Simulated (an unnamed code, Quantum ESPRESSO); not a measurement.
**GdS (Fm-3m): zone-centre phonons**

Which modes does GdS (Fm-3m) have at the zone centre?

Method: DFT PBEsol, scalar-relativistic, plane waves, PseudoDojo norm-conserving, 4f in core pseudopotentials, in Quantum ESPRESSO 7.5.

## (1) Set-up

The structure is cubic, space group Fm-3m (No. 225). The conventional cell has a = 5.591 Å, b = 5.591 Å, c = 5.591 Å, α = 90.00°, β = 90.00°, γ = 90.00°. Gd has 6 S at 2.80 Å nearest. Nearest to S lie 6 Gd at 2.80 Å. Farther neighbours and most contacts between anions are not listed.

Structure file:

```cif
data_structure
_symmetry_space_group_name_H-M 'P 1'
_symmetry_Int_Tables_number 1
_cell_length_a 3.9536
_cell_length_b 3.9536
_cell_length_c 3.9536
_cell_angle_alpha 60.000
_cell_angle_beta 60.000
_cell_angle_gamma 60.000
_cell_volume 43.70
loop_
_atom_site_label
_atom_site_type_symbol
_atom_site_fract_x
_atom_site_fract_y
_atom_site_fract_z
_atom_site_occupancy
Gd1 Gd 0.00000 0.00000 0.00000 1
S2 S 0.50000 0.50000 0.50000 1
```

## (2) A probe with smearing

Before anything dear is run, a loose run with smearing shows whether this is a metal and how far the cell is from rest.

File probe.in:

```
 &control
    calculation='scf',
    prefix='x',
    outdir='./tmp',
    pseudo_dir='./pseudo',
    tprnfor=.true.,
    tstress=.true.,
    verbosity='high',
 /
 &system
    ibrav=0,
    nat=2,
    ntyp=2,
    ecutwfc=44.0,
    input_dft='pbesol',
    occupations='smearing',
    smearing='gaussian',
    degauss=0.01,
 /
 &electrons
    conv_thr=1.0d-07,
    mixing_beta=0.7,
    electron_maxstep=100,
 /
ATOMIC_SPECIES
 Gd    157.2500  Gd.upf
 S      32.0600  S.upf
CELL_PARAMETERS angstrom
    -2.795598400    0.000000000    2.795598400
     0.000000000    2.795598400    2.795598400
    -2.795598400    2.795598400    0.000000000
ATOMIC_POSITIONS crystal
 Gd     0.000000000   0.000000000   0.000000000
 S      0.500000000   0.500000000   0.500000000
K_POINTS automatic
 6 6 6 0 0 0
```

Launch:

```
$ OMP_NUM_THREADS=1 mpirun -n 2 pw.x -nk 2 -in probe.in > probe.out
```

What it wrote:

```text
[banners, grids, parts of the stress and lines that vanish by symmetry left out]
Program PWSCF v.7.5
     IMPORTANT: XC functional enforced from input :
     Exchange-correlation= PBESOL
                           (   1   4  10   8   0   0   0)
[...]
kinetic-energy cutoff     =      44.0000  Ry
     charge density cutoff     =     176.0000  Ry
     scf convergence threshold =      1.0E-07
[...]
Exchange-correlation= PBESOL
                           (   1   4  10   8   0   0   0)
[...]
48 Sym. Ops., with inversion, found
[...]
(     0          1          0      )
                  (     0          0          1      )
[...]
(  0.0000000  1.0000000  0.0000000 )
                  ( -0.0000000 -0.0000000  1.0000000 )
[...]
(     1          0         -1      )
[...]
( -0.0000000 -1.0000000 -0.0000000 )
[...]
(     0          1         -1      )
                  (     0          1          0      )
[...]
( -1.0000000  0.0000000  0.0000000 )
                  (  0.0000000  1.0000000 -0.0000000 )
[...]
number of k points=    16  Gaussian smearing, width (Ry)=  0.0100
[...]
End of self-consistent calculation
[...]
the Fermi energy is    12.3294 ev
!    total energy              =    -105.37626117 Ry
[...]
convergence has been achieved in   8 iterations
[...]
atom    1 type  1   force =     0.00000000    0.00000000    0.00000000
     atom    2 type  2   force =     0.00000000    0.00000000    0.00000000
[...]
Total force =     0.000000     Total SCF correction =     0.000000
[...]
total   stress  (Ry/bohr**3)                   (kbar)     P=      -45.98
[...]
XML data file, charge density, pseudopotentials, collected wavefunctions

   JOB DONE.
```

Run time: 4.7 s. Hardware: 2 MPI ranks of Arm Neoverse N1, shared host.

Read from the output:

```
volume per atom   : 21.85 Å³
pressure          : -4.598 GPa
gap on the k-mesh : 0 eV
```

No gap opens on this mesh, so smearing is kept; the start stands at -4.6 GPa.

## (3) Relaxation

Frequencies change by per cents with a per cent of volume, so the structure is first brought to rest at this level of theory.

File relax.in:

```
 &control
    calculation='vc-relax',
    prefix='x',
    outdir='./tmp',
    pseudo_dir='./pseudo',
    tprnfor=.true.,
    tstress=.true.,
    forc_conv_thr=2.0d-05,
    etot_conv_thr=1.0d-07,
    nstep=40,
 /
 &system
    ibrav=0,
    nat=2,
    ntyp=2,
    ecutwfc=44.0,
    input_dft='pbesol',
    occupations='smearing',
    smearing='mv',
    degauss=0.02,
 /
 &electrons
    conv_thr=1.0d-11,
    mixing_beta=0.7,
    electron_maxstep=100,
 /
 &ions
 /
 &cell
    press_conv_thr=0.1,
 /
ATOMIC_SPECIES
 Gd    157.2500  Gd.upf
 S      32.0600  S.upf
CELL_PARAMETERS angstrom
    -2.795598400    0.000000000    2.795598400
     0.000000000    2.795598400    2.795598400
    -2.795598400    2.795598400    0.000000000
ATOMIC_POSITIONS crystal
 Gd     0.000000000   0.000000000   0.000000000
 S      0.500000000   0.500000000   0.500000000
K_POINTS automatic
 10 10 10 0 0 0
```

Launch:

```
$ OMP_NUM_THREADS=1 mpirun -n 2 pw.x -nk 2 -in relax.in > relax.out
```

What it wrote:

```text
[banners, grids, parts of the stress and lines that vanish by symmetry left out]
[banner, memory and clock lines left out]
Program PWSCF v.7.5

[...]
Exchange-correlation= PBESOL
                           (   1   4  10   8   0   0   0)
[...]
kinetic-energy cutoff     =      44.0000  Ry
     charge density cutoff     =     176.0000  Ry
     scf convergence threshold =      1.0E-11
[...]
energy convergence thresh.=      1.0E-07
     force convergence thresh. =      2.0E-05
     press convergence thresh. =      1.0E-01
     Exchange-correlation= PBESOL
                           (   1   4  10   8   0   0   0)
[...]
48 Sym. Ops., with inversion, found
[...]
number of k points=    47  Marzari-Vanderbilt smearing, width (Ry)=  0.0200
[...]
c_bands:  1 eigenvalues not converged
[...]
c_bands:  1 eigenvalues not converged
[...]
End of self-consistent calculation
[...]
the Fermi energy is    12.2738 ev
!    total energy              =    -105.37388461 Ry
[...]
convergence has been achieved in  11 iterations
[...]
atom    1 type  1   force =    -0.00000000    0.00000000   -0.00000000
     atom    2 type  2   force =    -0.00000000   -0.00000000    0.00000000
     Total force =     0.000000     Total SCF correction =     0.000000
[...]
total   stress  (Ry/bohr**3)                   (kbar)     P=      -45.21
[...]
number of bfgs steps    =   0
[...]
CELL_PARAMETERS (angstrom)
[...]
ATOMIC_POSITIONS (crystal)
Gd              -0.0000000000       -0.0000000000        0.0000000000
S                0.5000000000        0.5000000000        0.5000000000
[...]
New effective cutoffs (rho, wfc):  176.69   44.68
[...]
End of self-consistent calculation
[...]
the Fermi energy is    12.5773 ev
!    total energy              =    -105.37548320 Ry
[...]
convergence has been achieved in   8 iterations
[...]
atom    1 type  1   force =    -0.00000000   -0.00000000   -0.00000000
     atom    2 type  2   force =     0.00000000    0.00000000    0.00000000
     Total force =     0.000000     Total SCF correction =     0.000000
[...]
total   stress  (Ry/bohr**3)                   (kbar)     P=      -24.08
[...]
number of bfgs steps    =   1
[...]
CELL_PARAMETERS (angstrom)
[...]
ATOMIC_POSITIONS (crystal)
Gd               0.0000000000       -0.0000000000        0.0000000000
S                0.5000000000        0.5000000000        0.5000000000
[...]
New effective cutoffs (rho, wfc):  179.75   45.45
[...]
End of self-consistent calculation
[...]
the Fermi energy is    12.9205 ev
!    total energy              =    -105.37604635 Ry
[...]
convergence has been achieved in  10 iterations
[...]
atom    1 type  1   force =    -0.00000000   -0.00000000    0.00000000
     atom    2 type  2   force =    -0.00000000    0.00000000    0.00000000
     Total force =     0.000000     Total SCF correction =     0.000000
[...]
total   stress  (Ry/bohr**3)                   (kbar)     P=        2.02
[...]
number of bfgs steps    =   2
[...]
CELL_PARAMETERS (angstrom)
[...]
ATOMIC_POSITIONS (crystal)
[...]
New effective cutoffs (rho, wfc):  179.51   45.39
[...]
End of self-consistent calculation
[...]
the Fermi energy is    12.8940 ev
!    total energy              =    -105.37605001 Ry
[...]
convergence has been achieved in   6 iterations
[...]
atom    1 type  1   force =     0.00000000    0.00000000    0.00000000
     atom    2 type  2   force =    -0.00000000   -0.00000000    0.00000000
     Total force =     0.000000     Total SCF correction =     0.000000
[...]
total   stress  (Ry/bohr**3)                   (kbar)     P=       -0.08
[...]
number of bfgs steps    =   3
[...]
small trust_radius: resetting bfgs history
[...]
CELL_PARAMETERS (angstrom)
[...]
ATOMIC_POSITIONS (crystal)
[...]
New effective cutoffs (rho, wfc):  179.52   45.39
[...]
c_bands:  2 eigenvalues not converged
[...]
c_bands:  5 eigenvalues not converged
[...]
End of self-consistent calculation
[...]
the Fermi energy is    12.8945 ev
!    total energy              =    -105.37605001 Ry
[...]
convergence has been achieved in   4 iterations
[...]
atom    1 type  1   force =    -0.00000000   -0.00000000    0.00000000
     atom    2 type  2   force =    -0.00000000   -0.00000000   -0.00000000
     Total force =     0.000000     Total SCF correction =     0.000000
[...]
total   stress  (Ry/bohr**3)                   (kbar)     P=       -0.04
[...]
bfgs converged in   5 scf cycles and   4 bfgs steps
[...]
End of BFGS Geometry Optimization
     Final enthalpy           =    -105.3760500138 Ry
     File ./tmp/x.bfgs deleted, as requested
[...]
CELL_PARAMETERS (angstrom)
[...]
ATOMIC_POSITIONS (crystal)
Gd               0.0000000000       -0.0000000000        0.0000000000
S                0.5000000000        0.5000000000        0.5000000000
[...]
Final scf calculation at the relaxed structure.
[...]
kinetic-energy cutoff     =      44.0000  Ry
     charge density cutoff     =     176.0000  Ry
     scf convergence threshold =      1.0E-13
[...]
press convergence thresh. =      1.0E-01
     Exchange-correlation= PBESOL
                           (   1   4  10   8   0   0   0)
[...]
48 Sym. Ops., with inversion, found
[...]
number of k points=    47  Marzari-Vanderbilt smearing, width (Ry)=  0.0200
[...]
c_bands:  1 eigenvalues not converged
     c_bands:  1 eigenvalues not converged
[...]
End of self-consistent calculation
[...]
the Fermi energy is    12.8946 ev
!    total energy              =    -105.37589473 Ry
[...]
convergence has been achieved in  14 iterations
[...]
atom    1 type  1   force =     0.00000000    0.00000000    0.00000000
     atom    2 type  2   force =    -0.00000000   -0.00000000   -0.00000000
     Total force =     0.000000     Total SCF correction =     0.000000
[...]
total   stress  (Ry/bohr**3)                   (kbar)     P=       -0.99
[...]
XML data file, charge density, pseudopotentials, collected wavefunctions
```

The job ended after 65 s (2 MPI ranks; 2.2 min of CPU time).

Step by step:

```tsv
step	energy less that of the first step (eV)	largest force (eV/Å)	pressure (GPa)	volume (Å³)
1	0.0000	0.0000	-4.52	43.70
2	-0.0217	0.0000	-2.41	42.70
3	-0.0294	0.0000	0.20	41.61
4	-0.0295	0.0000	-0.01	41.70
5	-0.0295	0.0000	0.00	41.69
6	-0.0273	0.0000	-0.10	41.69
```

```tsv
conventional cell, symmetrised	before	after	change
a (Å)	5.591	5.504	-1.6 %
b (Å)	5.591	5.504	-1.6 %
c (Å)	5.591	5.504	-1.6 %
volume (Å³/atom)	21.85	20.85	-4.6 %
```

Final coordinates:

```cif
data_structure
_symmetry_space_group_name_H-M 'P 1'
_symmetry_Int_Tables_number 1
_cell_length_a 3.8922
_cell_length_b 3.8922
_cell_length_c 3.8922
_cell_angle_alpha 60.000
_cell_angle_beta 60.000
_cell_angle_gamma 60.000
_cell_volume 41.69
loop_
_atom_site_label
_atom_site_type_symbol
_atom_site_fract_x
_atom_site_fract_y
_atom_site_fract_z
_atom_site_occupancy
Gd1 Gd 0.00000 0.00000 0.00000 1
S2 S 0.50000 0.50000 0.50000 1
```

The last row of the table of steps is pw.x's closing run on a basis chosen anew for the final cell, so its energy can jump.

This step gave:

- volume per atom: 20.85 Å³
- pressure: -0.09900 GPa

The volume changes by -4.6 % from the cell with which this run began.

## (4) Ground state

Perturbation theory inherits every error of the wavefunctions, so the threshold is set near the limit of the arithmetic. Smearing stays on, as the first look found no gap above 0.3 eV.

File scf.in:

```
 &control
    calculation='scf',
    prefix='x',
    outdir='./tmp',
    pseudo_dir='./pseudo',
    tprnfor=.true.,
    tstress=.true.,
 /
 &system
    ibrav=0,
    nat=2,
    ntyp=2,
    ecutwfc=44.0,
    input_dft='pbesol',
    occupations='smearing',
    smearing='mv',
    degauss=0.02,
 /
 &electrons
    conv_thr=1.0d-12,
    mixing_beta=0.7,
    electron_maxstep=100,
 /
ATOMIC_SPECIES
 Gd    157.2500  Gd.upf
 S      32.0600  S.upf
CELL_PARAMETERS angstrom
    -2.752200802    0.000000000    2.752200802
     0.000000000    2.752200802    2.752200802
    -2.752200802    2.752200802    0.000000000
ATOMIC_POSITIONS crystal
 Gd     0.000000000   0.000000000   0.000000000
 S      0.500000000   0.500000000   0.500000000
K_POINTS automatic
 12 12 12 0 0 0
```

Launch:

```
$ OMP_NUM_THREADS=1 mpirun -n 2 pw.x -nk 2 -in scf.in > scf.out
```

What it wrote:

```text
[banners, grids, parts of the stress and lines that vanish by symmetry left out]
[banner, memory and clock lines left out]
Program PWSCF v.7.5

[...]
Exchange-correlation= PBESOL
                           (   1   4  10   8   0   0   0)
[...]
kinetic-energy cutoff     =      44.0000  Ry
     charge density cutoff     =     176.0000  Ry
     scf convergence threshold =      1.0E-12
[...]
Exchange-correlation= PBESOL
                           (   1   4  10   8   0   0   0)
[...]
48 Sym. Ops., with inversion, found
[...]
number of k points=    72  Marzari-Vanderbilt smearing, width (Ry)=  0.0200
[...]
c_bands:  1 eigenvalues not converged
     c_bands:  1 eigenvalues not converged
     c_bands:  1 eigenvalues not converged
[...]
End of self-consistent calculation
[...]
the Fermi energy is    12.8375 ev
!    total energy              =    -105.37630933 Ry
[...]
convergence has been achieved in  15 iterations
[...]
atom    1 type  1   force =    -0.00000000   -0.00000000   -0.00000000
     atom    2 type  2   force =     0.00000000    0.00000000   -0.00000000
     Total force =     0.000000     Total SCF correction =     0.000000
[...]
total   stress  (Ry/bohr**3)                   (kbar)     P=       -1.54
[...]
XML data file, charge density, pseudopotentials, collected wavefunctions
```

The job ended after 25 s (2 MPI ranks).

Read from the output:

```
pressure : -0.154 GPa
```

The cell stands at -0.15 GPa, close enough for phonons.

(Part 1 of 2 ends here.)

[Host names and launcher messages were left out of these logs when they were recorded.]

[Logs are printed without paths, hosts, clocks, repeated set-up lines and the standing remarks that a program may print on its own settings, such as how far it seeks lower states.]

[Hosts, paths, dates, database ids (printed as entryN), source tags and the programs' standing remarks are cut or masked in the printed files.]
